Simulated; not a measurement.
In doubt: masses and optical values from hybrid runs of this build are listed as unsure (in some of the runs), which bears on the screening that GW takes from such a start.

CaZrS3 (Pnma), computed twice by G0W0.

```
Ca Zr S
1.0
     7.08233    0.00000    0.00000
     0.00000    9.66205    0.00000
     0.00000    0.00000    6.58770
Ca Zr S
4 4 12
Direct
  0.09278 0.25000 0.03339
  0.40722 0.75000 0.53339
  0.59278 0.25000 0.46661
  0.90722 0.75000 0.96661
  0.00000 0.00000 0.50000
  0.50000 0.00000 0.00000
  0.50000 0.50000 0.00000
  0.00000 0.50000 0.50000
  0.19057 0.56411 0.81661
  0.30943 0.43589 0.31661
  0.69057 0.93589 0.68339
  0.80943 0.06411 0.18338
  0.80943 0.43589 0.18338
  0.69057 0.56411 0.68339
  0.30943 0.06411 0.31661
  0.19057 0.93589 0.81661
  0.96551 0.25000 0.62542
  0.53449 0.75000 0.12542
  0.46551 0.25000 0.87458
  0.03449 0.75000 0.37458
```

The cell and positions are those that the Materials Project relaxed with its own functionals (PBE, PBE+U or r2SCAN), kept fixed. PAW set soft_2, made with PBE.

The first (start HSE06, 2×2×2 mesh, 406 empty bands, screening to 54 eV; 1 × NVIDIA GB200 (shared by 2 runs) with 24 threads of Arm Neoverse V2, shared host) gave, on its mesh: starting gap 2.02 eV, G0W0 gap 2.27 eV, RPA ε∞ (mean) 7.28, 32 s.

Question: The second changes start from HSE06 to LDA and files from default PAW to hard PAW. What does it give?

It gave: starting gap 1.09 eV, G0W0 gap 1.95 eV, RPA ε∞ (mean) 12.79, 8.1 s. The G0W0 gap moves by −0.32 eV, −0.92 eV from the start and +0.60 eV from the correction. Σc changes by +0.05 eV at the valence top and −0.28 eV at the conduction bottom, and Σx − Vxc between them by +0.94 eV.

Limits: not at the basis limit; no spin-orbit coupling; coarse k mesh.

[Paths, hosts, dates, memory and timing lines, banners, echoed tables and standing remarks are left out of the program output.]

[Logs are printed without paths, hosts, clocks, repeated set-up lines and the standing remarks that a program may print on its own settings, such as how far it seeks lower states.]

[Runs of the session that timed out or met a known fault of the program may be left out.]

[Cells called generated may have been cut or substituted from an entry of the Crystallography Open Database or the Materials Project.]

[Hosts, paths, dates, database ids (printed as entryN), source tags and the programs' standing remarks are cut or masked in the printed files.]
